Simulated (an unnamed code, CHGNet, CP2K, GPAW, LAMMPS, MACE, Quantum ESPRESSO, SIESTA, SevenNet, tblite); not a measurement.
**SIESTA runs on glassy 54P2O5-23K2O-23MgO (mol %) (64 atoms)**

Wanted: SIESTA inputs and outputs for glassy 54P2O5-23K2O-23MgO (mol %) (64 atoms), checked against a plane-wave reference.

Main program and level: SIESTA 5.4.2; the method is named at each step.

## Step 1: Starting point

The cell holds 64 atoms: 14 P, 6 K, 3 Mg and 41 O. Cell: a = 9.764 Å, b = 9.764 Å, c = 9.764 Å, α = 90.0°, β = 90.0°, γ = 90.0°. 64 atoms (14 P, 6 K, 3 Mg, 41 O) placed at random at 2.49 g/cm³, melted at 4000 K for 10 ps at fixed volume with the Morse and Coulomb pair potential with partial charges (Pedone, Malavasi, Menziani, Cormack and Segre, J. Phys. Chem. B 110, 11780 (2006)). Quenched from 4000 K to 300 K at 6 K/ps and fixed volume, held 10 ps at zero pressure, then minimised at fixed cell.

The yardstick, on the same geometry:

| Quantity | Value |
| --- | --- |
| method | Kohn-Sham DFT, PBE, SSSP efficiency 1.3.0 pseudopotentials, plane waves (Quantum ESPRESSO 7.5); sssp-pbe-1.3.0-efficiency, cutoffs 60/480 Ry, Γ point |
| r.m.s. force component | 1.276 eV/Å |
| longest force | 6.313 eV/Å |
| pressure | 4.191 GPa |
| gap (highest filled to lowest empty level) | 3.541 eV |
| time | 6.2 min on 2 MPI ranks of AMD EPYC 7R13 (Zen 3), shared host |
| CPU time | 12 min |

## Step 2: PBE, DZP, shift 0.01 Ry, mesh 500 Ry

Method: Kohn-Sham DFT, PBE, PseudoDojo 0.4.1 norm-conserving pseudopotentials (converted to PSML), numerical atomic orbitals (DZP), diagonalisation.

The .psml files are PseudoDojo norm-conserving potentials that we converted to this format, checked against plane waves on the same files for H, C, O, Si, Ge and Ca alone.

File input.fdf:

```
SystemLabel cell
NumberOfAtoms 64
NumberOfSpecies 4
%block ChemicalSpeciesLabel
  1 15 P
  2 19 K
  3 12 Mg
  4 8 O
%endblock ChemicalSpeciesLabel
LatticeConstant 1.0 Ang
%block LatticeVectors
  9.76442 0.00000 0.00000
  0.00000 9.76442 0.00000
  0.00000 0.00000 9.76442
%endblock LatticeVectors
PAO.BasisSize DZP
PAO.EnergyShift 0.01 Ry
XC.Functional GGA
XC.Authors PBE
MeshCutoff 500 Ry
%block kgrid_Monkhorst_Pack
  1 0 0 0.0
  0 1 0 0.0
  0 0 1 0.0
%endblock kgrid_Monkhorst_Pack
SolutionMethod diagon
OccupationFunction FD
ElectronicTemperature 580 K
SCF.Mixer.Method Pulay
SCF.Mixer.Weight 0.15
SCF.Mixer.History 8
SCF.Mix Hamiltonian
MaxSCFIterations 300
SCF.DM.Tolerance 1e-04
SCF.H.Tolerance 1.0e-3 eV
WriteForces T
Write.HirshfeldPop T
Write.VoronoiPop T
Write.DM F
Write.H F
XML.Write F
AtomicCoordinatesFormat Fractional
%block AtomicCoordinatesAndAtomicSpecies
  0.58624 0.11910 0.04195 1
  0.68347 0.41500 0.07188 1
  0.92381 0.42807 0.86267 1
  0.95038 0.78677 0.20066 1
  0.78533 0.24131 0.64908 1
  0.30080 0.00149 0.09302 1
  0.53568 0.57800 0.50153 1
  0.67954 0.97703 0.77472 1
  0.28366 0.19194 0.69372 1
  0.20483 0.88369 0.67406 1
  0.44126 0.28191 0.43063 1
  0.47976 0.66104 0.05823 1
  0.37400 0.63446 0.76122 1
  0.00645 0.08602 0.09407 1
  0.95527 0.49802 0.51116 2
  0.59208 0.90802 0.35318 2
  0.09303 0.44424 0.21602 2
  0.28730 0.36844 0.03700 2
  0.87019 0.77286 0.56823 2
  0.10105 0.11487 0.42687 2
  0.77369 0.21139 0.31351 3
  0.27161 0.76346 0.33497 3
  0.93523 0.75846 0.86834 3
  0.92926 0.10263 0.96443 4
  0.45309 0.68117 0.42044 4
  0.44296 0.64686 0.90241 4
  0.48295 0.43432 0.45554 4
  0.62247 0.05202 0.90423 4
  0.48262 0.59993 0.65141 4
  0.87477 0.32528 0.75057 4
  0.60467 0.28008 0.03475 4
  0.64808 0.30952 0.65885 4
  0.84499 0.23686 0.50745 4
  0.96432 0.18026 0.20798 4
  0.79157 0.43236 0.95914 4
  0.56469 0.20041 0.38981 4
  0.35613 0.62730 0.14243 4
  0.43624 0.08359 0.07574 4
  0.58234 0.53588 0.07346 4
  0.76316 0.09182 0.70054 4
  0.30509 0.76945 0.71834 4
  0.35678 0.22388 0.82350 4
  0.26945 0.52457 0.76010 4
  0.07209 0.86083 0.74914 4
  0.91649 0.70965 0.07078 4
  0.68710 0.58837 0.49602 4
  0.14582 0.25055 0.66134 4
  0.18458 0.86347 0.52129 4
  0.83885 0.80598 0.30338 4
  0.29998 0.94260 0.23536 4
  0.03679 0.38769 0.95629 4
  0.37113 0.22576 0.56279 4
  0.25810 0.03197 0.69228 4
  0.54749 0.79392 0.08726 4
  0.56738 0.93438 0.67955 4
  0.76597 0.85674 0.81328 4
[... 4 atom lines left out ...]
  0.16736 0.09097 0.07985 4
  0.07292 0.72043 0.26973 4
  0.93574 0.56521 0.79333 4
  0.74506 0.39271 0.20918 4
%endblock AtomicCoordinatesAndAtomicSpecies
```

The run is started by

```console
> OMP_NUM_THREADS=1 mpirun -np 2 siesta < input.fdf > output.txt
```

What it wrote:

```text
Version         : 5.4.2
reinit: System Name:
reinit: System Label: cell
initatom: Reading input for the pseudopotentials and atomic orbitals ----------
Species number:   1 Atomic number:   15 Label: P
Species number:   2 Atomic number:   19 Label: K
Species number:   3 Atomic number:   12 Label: Mg
Species number:   4 Atomic number:    8 Label: O
Ground state valence configuration (from tables):   3s02  3p03  3d00  4f00
Ground state valence configuration (from tables):   4s01  4p00  3d00  4f00
Ground state valence configuration (from tables):   3s02  3p00  3d00  4f00
Ground state valence configuration (from tables):   2s02  2p04  3d00  4f00
---- Processing specs for species: P
GGA--PBE XC_GGA_X_PBE--XC_GGA_C_PBE pb
---- Processing specs for species: K
GGA--PBE XC_GGA_X_PBE--XC_GGA_C_PBE pb
Semicore shell(s) with  8 electrons included in the valence for K
---- Processing specs for species: Mg
GGA--PBE XC_GGA_X_PBE--XC_GGA_C_PBE pb
Semicore shell(s) with  8 electrons included in the valence for Mg
---- Processing specs for species: O
GGA--PBE XC_GGA_X_PBE--XC_GGA_C_PBE pb
Semicore shell(s): 3s 3p
Fallback to non-perturbative polarization scheme for K
Please see the manual if this is not desired in principle
Semicore shell(s): 2s 2p
Fallback to non-perturbative polarization scheme for Mg
Please see the manual if this is not desired in principle
P pseudopotential only contains V_ls up to l=2 -- lmxkb reset.
Mg pseudopotential only contains V_ls up to l=1 -- lmxkb reset.
O pseudopotential only contains V_ls up to l=2 -- lmxkb reset.
Using PAO.SplitTailNorm
%block ChemicalSpeciesLabel
    1   15 P                       # Species index, atomic number, species label
    2   19 K                       # Species index, atomic number, species label
    3   12 Mg                      # Species index, atomic number, species label
    4    8 O                       # Species index, atomic number, species label
%endblock ChemicalSpeciesLabel
[... lines left out ...]
Total number of electrons:   400.000000
[... lines left out ...]
        9.764420    0.000000    0.000000
        0.000000    9.764420    0.000000
        0.000000    0.000000    9.764420
outcell: Cell vector modules (Ang)   :    9.764420    9.764420    9.764420
outcell: Cell angles (23,13,12) (deg):     90.0000     90.0000     90.0000
outcell: Cell volume (Ang**3)        :    930.9779
Gamma-point calculation with interaction between periodic images
Gamma-point calculation with interaction between periodic images
Some features might not work optimally:
Some features might not work optimally:
e.g. DM initialization from atomic data
e.g. DM initialization from atomic data
new_DM -- step:     1
Initializing Density Matrix...
Attempting to read DM from file... Failed...
DM filled with atomic data:
InitMesh: MESH = 144 x 144 x 144 = 2985984
InitMesh: Mesh cutoff (required, used) =   500.000   601.083 Ry
stepf: Fermi-Dirac step function
        iscf     Eharris(eV)        E_KS(eV)     FreeEng(eV)     dDmax    Ef(eV) dHmax(eV)
   scf:    1   -30569.688193   -30788.779817   -30788.779817  1.719515 -6.261916 10.732915
   scf:    2   -30852.940851   -30823.626313   -30823.626313  0.078624 -3.761063  6.413770
   scf:    3   -30850.528439   -30844.227424   -30844.227424  0.126246 -3.690264  3.480856
[...]
scf:   12   -30845.132784   -30845.132783   -30845.132783  0.000132 -3.904250  0.000533
   scf:   13   -30845.132783   -30845.132783   -30845.132783  0.000011 -3.904269  0.000389
SCF Convergence by DM+H criterion
max |DM_out - DM_in|         :     0.0000107919
max |H_out - H_in|      (eV) :     0.0003885562
SCF cycle converged after 13 iterations
Using DM_out to compute the final energy and forces
siesta: E_KS(eV) =           -30845.1328
siesta: E_KS - E_eggbox =    -30845.1328
siesta: Atomic forces (eV/Ang):
     1    2.404570   -1.000226    1.357432
     2    1.186594   -0.207590    0.683519
     3    1.957679   -0.288606    1.178732
[...]
63   -0.344717    1.994909   -1.346782
    64    0.920631   -0.079520    1.726397
----------------------------------------
   Tot   -0.014282   -0.014788   -0.041292
----------------------------------------
   Max    6.384300
   Res    1.497117    sqrt( Sum f_i^2 / 3N )
----------------------------------------
   Max    6.384300    constrained
Stress tensor Voigt[x,y,z,yz,xz,xy] (kbar):      -56.88      -65.51      -56.12        1.65        4.86        0.42
(Free)E + p*V (eV/cell)   -30810.5562
Target enthalpy (eV/cell)   -30845.1328
siesta: Program's energy decomposition (eV):
siesta: Ebs     =     -7187.415693
siesta: Eions   =     47132.228965
siesta: Ena     =      8645.500814
siesta: Ekin    =     18211.223429
siesta: Enl     =     -3473.926868
siesta: DEna    =       113.101391
siesta: DUscf   =        31.149380
siesta: Ex      =     -6754.866974
siesta: Ec      =      -485.084991
siesta: Exc     =     -7239.951965
siesta: Eharris =    -30845.132783
siesta: Etot    =    -30845.132783
siesta: FreeEng =    -30845.132783
siesta: Final energy (eV):
siesta:  Band Struct. =   -7187.415693
siesta:       Kinetic =   18211.223429
siesta:       Hartree =   11168.050629
siesta:         Exch. =   -6754.866974
siesta:         Corr. =    -485.084991
siesta:   Exch.-corr. =   -7239.951965
siesta:  Ion-electron =  -39732.023243
siesta:       Ion-ion =  -13252.431634
siesta:         Total =  -30845.132783
siesta:         Fermi =      -3.904269
siesta: Stress tensor (static) (eV/Ang**3):
siesta:    -0.035504    0.000261    0.003032
siesta:     0.000261   -0.040889    0.001029
siesta:     0.003032    0.001029   -0.035028
siesta: Cell volume =        930.977864 Ang**3
siesta: Pressure (static):
siesta:                Solid            Molecule  Units
siesta:           0.00040451          0.00028859  Ry/Bohr**3
siesta:           0.03714011          0.02649711  eV/Ang**3
siesta:          59.50501581         42.45305746  kBar
    Orbital volume contribution        =          29.021389 eV
    (Free)E + p_basis*V_orbitals       =      -30816.111394 eV
    (Free)Eharris+ p_basis*V_orbitals  =      -30816.111394 eV
Hirshfeld Atomic Populations:
Atom #   charge [q] valence [e]  Species
     1     0.535917    4.464083  P
     2     0.509675    4.490325  P
     3     0.457739    4.542261  P
[...]
15     0.386962    8.613038  K
    16     0.243820    8.756180  K
    17     0.364121    8.635879  K
[...]
21     0.543173    9.456827  Mg
    22     0.555175    9.444825  Mg
    23     0.538269    9.461731  Mg
    24    -0.335021    6.335021  O
    25    -0.291276    6.291276  O
    26    -0.098637    6.098637  O
[...]
--------------------
 Total     0.000008
Voronoi Atomic Populations:
Atom #   charge [q] valence [e]  Species
[...]
13     0.558893    4.441107  P
    14     0.520852    4.479148  P
[...]
19     0.296290    8.703710  K
    20     0.221475    8.778525  K
    21     0.587777    9.412223  Mg
    22     0.610517    9.389483  Mg
    23     0.582882    9.417118  Mg
[...]
63    -0.291971    6.291971  O
    64    -0.278346    6.278346  O
--------------------
 Total     0.000008
```

Banners, paths, timers and routine set-up lines are dropped from the logs unmarked, and long logs keep their key lines alone; longer cuts are marked.

Numbers from this run, and their distance from the reference:

```
r.m.s. force component                           : 1.497 eV/Å
r.m.s. difference of force components            : 287.4 meV/Å
longest difference of force vectors              : 993 meV/Å
force difference over r.m.s. force               : 22.53 %
slope of forces against the reference's          : 1.163
correlation of force components                  : 0.9912
gap (highest filled to lowest empty level) : 3.142 eV
gap difference                                   : -0.3986 eV
pressure                                         : 5.95 GPa
pressure difference                              : 1.759 GPa
```

Length of the force difference by element (eV/Å):

```tsv
element	atoms	mean	most
K	6	0.29	0.44
Mg	3	0.30	0.54
O	41	0.48	0.99
P	14	0.43	0.76
```

Levels nearest the highest filled one (eV from it): -0.78, -0.70, -0.68, -0.62, -0.43, -0.37, -0.32, -0.27, -0.22, -0.13, -0.07, 0.00, 3.14, 4.07, 4.62, 5.03, 5.13, 5.32, 5.50, 5.53, 5.85, 6.11, 6.15, 6.33.

The surroundings of O38, whose charge lies farthest from its element's mean, nearest first, numbered as they follow in the input and with coordinates relative to it.

```tsv
atom	x	y	z	distance (Å)	Hirshfeld charge (e)	Fx	Fy	Fz (eV/Å)
O38	0.00	0.00	0.00	0.00	-0.07	1.19	3.06	0.01
P1	1.46	0.35	-0.33	1.54	0.54	2.40	-1.00	1.36
P6	-1.32	-0.80	0.17	1.56	0.41	-2.26	-6.38	-1.89
O50	-1.33	-1.38	1.56	2.47	-0.27	0.46	0.10	2.77
O28	1.82	-0.31	-1.67	2.49	-0.08	-1.06	1.31	1.39
O57	-1.45	-1.82	-0.91	2.50	-0.36	0.30	0.15	-0.65
O59	2.45	0.00	0.74	2.56	-0.26	0.15	-0.52	1.14
O31	1.64	1.92	-0.40	2.56	-0.11	-2.53	0.60	-2.04
O61	-2.63	0.07	0.04	2.63	-0.11	1.21	3.50	-0.03
```

Forces lie 23 % from the reference's.

## Step 3: PBE, TZP, shift 0.01 Ry, mesh 500 Ry

Method: Kohn-Sham DFT, PBE, PseudoDojo 0.4.1 norm-conserving pseudopotentials (converted to PSML), numerical atomic orbitals (TZP), diagonalisation.

input.fdf: that of step 2 with these lines changed.

```diff
@@ -15,3 +15,3 @@
 %endblock LatticeVectors
-PAO.BasisSize DZP
+PAO.BasisSize TZP
 PAO.EnergyShift 0.01 Ry
```

What it wrote:

```text
Version         : 5.4.2
reinit: System Name:
reinit: System Label: cell
initatom: Reading input for the pseudopotentials and atomic orbitals ----------
Species number:   1 Atomic number:   15 Label: P
Species number:   2 Atomic number:   19 Label: K
Species number:   3 Atomic number:   12 Label: Mg
Species number:   4 Atomic number:    8 Label: O
Ground state valence configuration (from tables):   3s02  3p03  3d00  4f00
Ground state valence configuration (from tables):   4s01  4p00  3d00  4f00
Ground state valence configuration (from tables):   3s02  3p00  3d00  4f00
Ground state valence configuration (from tables):   2s02  2p04  3d00  4f00
---- Processing specs for species: P
GGA--PBE XC_GGA_X_PBE--XC_GGA_C_PBE pb
---- Processing specs for species: K
[... lines left out ...]
stepf: Fermi-Dirac step function
        iscf     Eharris(eV)        E_KS(eV)     FreeEng(eV)     dDmax    Ef(eV) dHmax(eV)
[... lines left out ...]
SCF Convergence by DM+H criterion
[... lines left out ...]
SCF cycle converged after 13 iterations
[... lines left out ...]
   Max    6.281093
[... lines left out ...]
   Max    6.281093    constrained
Stress tensor Voigt[x,y,z,yz,xz,xy] (kbar):      -45.84      -54.00      -44.59        1.63        4.78        0.31
[... lines left out ...]
siesta: FreeEng =    -30853.429379
[... lines left out ...]
siesta:         Exch. =   -6757.161543
siesta:         Corr. =    -485.170171
siesta:   Exch.-corr. =   -7242.331714
siesta:  Ion-electron =  -39731.543055
siesta:       Ion-ion =  -13252.431634
siesta:         Total =  -30853.429379
siesta:         Fermi =      -4.219534
siesta: Stress tensor (static) (eV/Ang**3):
siesta:    -0.028611    0.000192    0.002982
siesta:     0.000192   -0.033705    0.001018
siesta:     0.002982    0.001018   -0.027832
siesta: Cell volume =        930.977864 Ang**3
siesta: Pressure (static):
siesta:                Solid            Molecule  Units
siesta:           0.00032728          0.00019758  Ry/Bohr**3
siesta:           0.03004959          0.01814078  eV/Ang**3
siesta:          48.14475484         29.06473101  kBar
    Orbital volume contribution        =          35.848259 eV
    (Free)E + p_basis*V_orbitals       =      -30817.581120 eV
    (Free)Eharris+ p_basis*V_orbitals  =      -30817.581120 eV
Hirshfeld Atomic Populations:
Atom #   charge [q] valence [e]  Species
     1     0.552056    4.447944  P
     2     0.527614    4.472386  P
     3     0.474100    4.525900  P
[...]
15     0.392485    8.607515  K
    16     0.254389    8.745611  K
    17     0.369055    8.630945  K
[...]
21     0.553638    9.446362  Mg
    22     0.564913    9.435087  Mg
    23     0.548705    9.451295  Mg
    24    -0.341918    6.341918  O
    25    -0.298969    6.298969  O
    26    -0.106770    6.106770  O
[...]
--------------------
 Total     0.000013
Voronoi Atomic Populations:
Atom #   charge [q] valence [e]  Species
[...]
13     0.566216    4.433784  P
    14     0.530057    4.469943  P
[...]
19     0.296289    8.703711  K
    20     0.222880    8.777120  K
    21     0.594259    9.405741  Mg
    22     0.615767    9.384233  Mg
    23     0.587792    9.412208  Mg
[...]
63    -0.296780    6.296780  O
    64    -0.282780    6.282780  O
--------------------
 Total     0.000013
```

Numbers from this run, and their distance from the reference:

| Property | Result |
| --- | --- |
| r.m.s. force component | 1.442 eV/Å |
| r.m.s. difference of force components | 216.8 meV/Å |
| longest difference of force vectors | 755.5 meV/Å |
| force difference over r.m.s. force | 16.99 % |
| slope of forces against the reference's | 1.124 |
| correlation of force components | 0.9947 |
| gap (highest filled to lowest empty level) | 3.133 eV |
| gap difference | -0.4082 eV |
| pressure | 4.814 GPa |
| pressure difference | 0.6231 GPa |

Against the first run (23 %), the force difference from the reference is 17 %, with 1025 basis functions against 796: the larger basis brings the forces nearer.

The run ends at a pressure of 4.81 GPa, with forces up to 6.9 eV/Å.

[end of part 1 of 2]

[Also dropped from logs without a mark: logging warnings of Python, and SIESTA's first energy breakdown and zero terms.]

[Logs are printed without paths, hosts, clocks, repeated set-up lines and the standing remarks that a program may print on its own settings, such as how far it seeks lower states.]

[Hosts, paths, dates, database ids (printed as entryN), source tags and the programs' standing remarks are cut or masked in the printed files.]
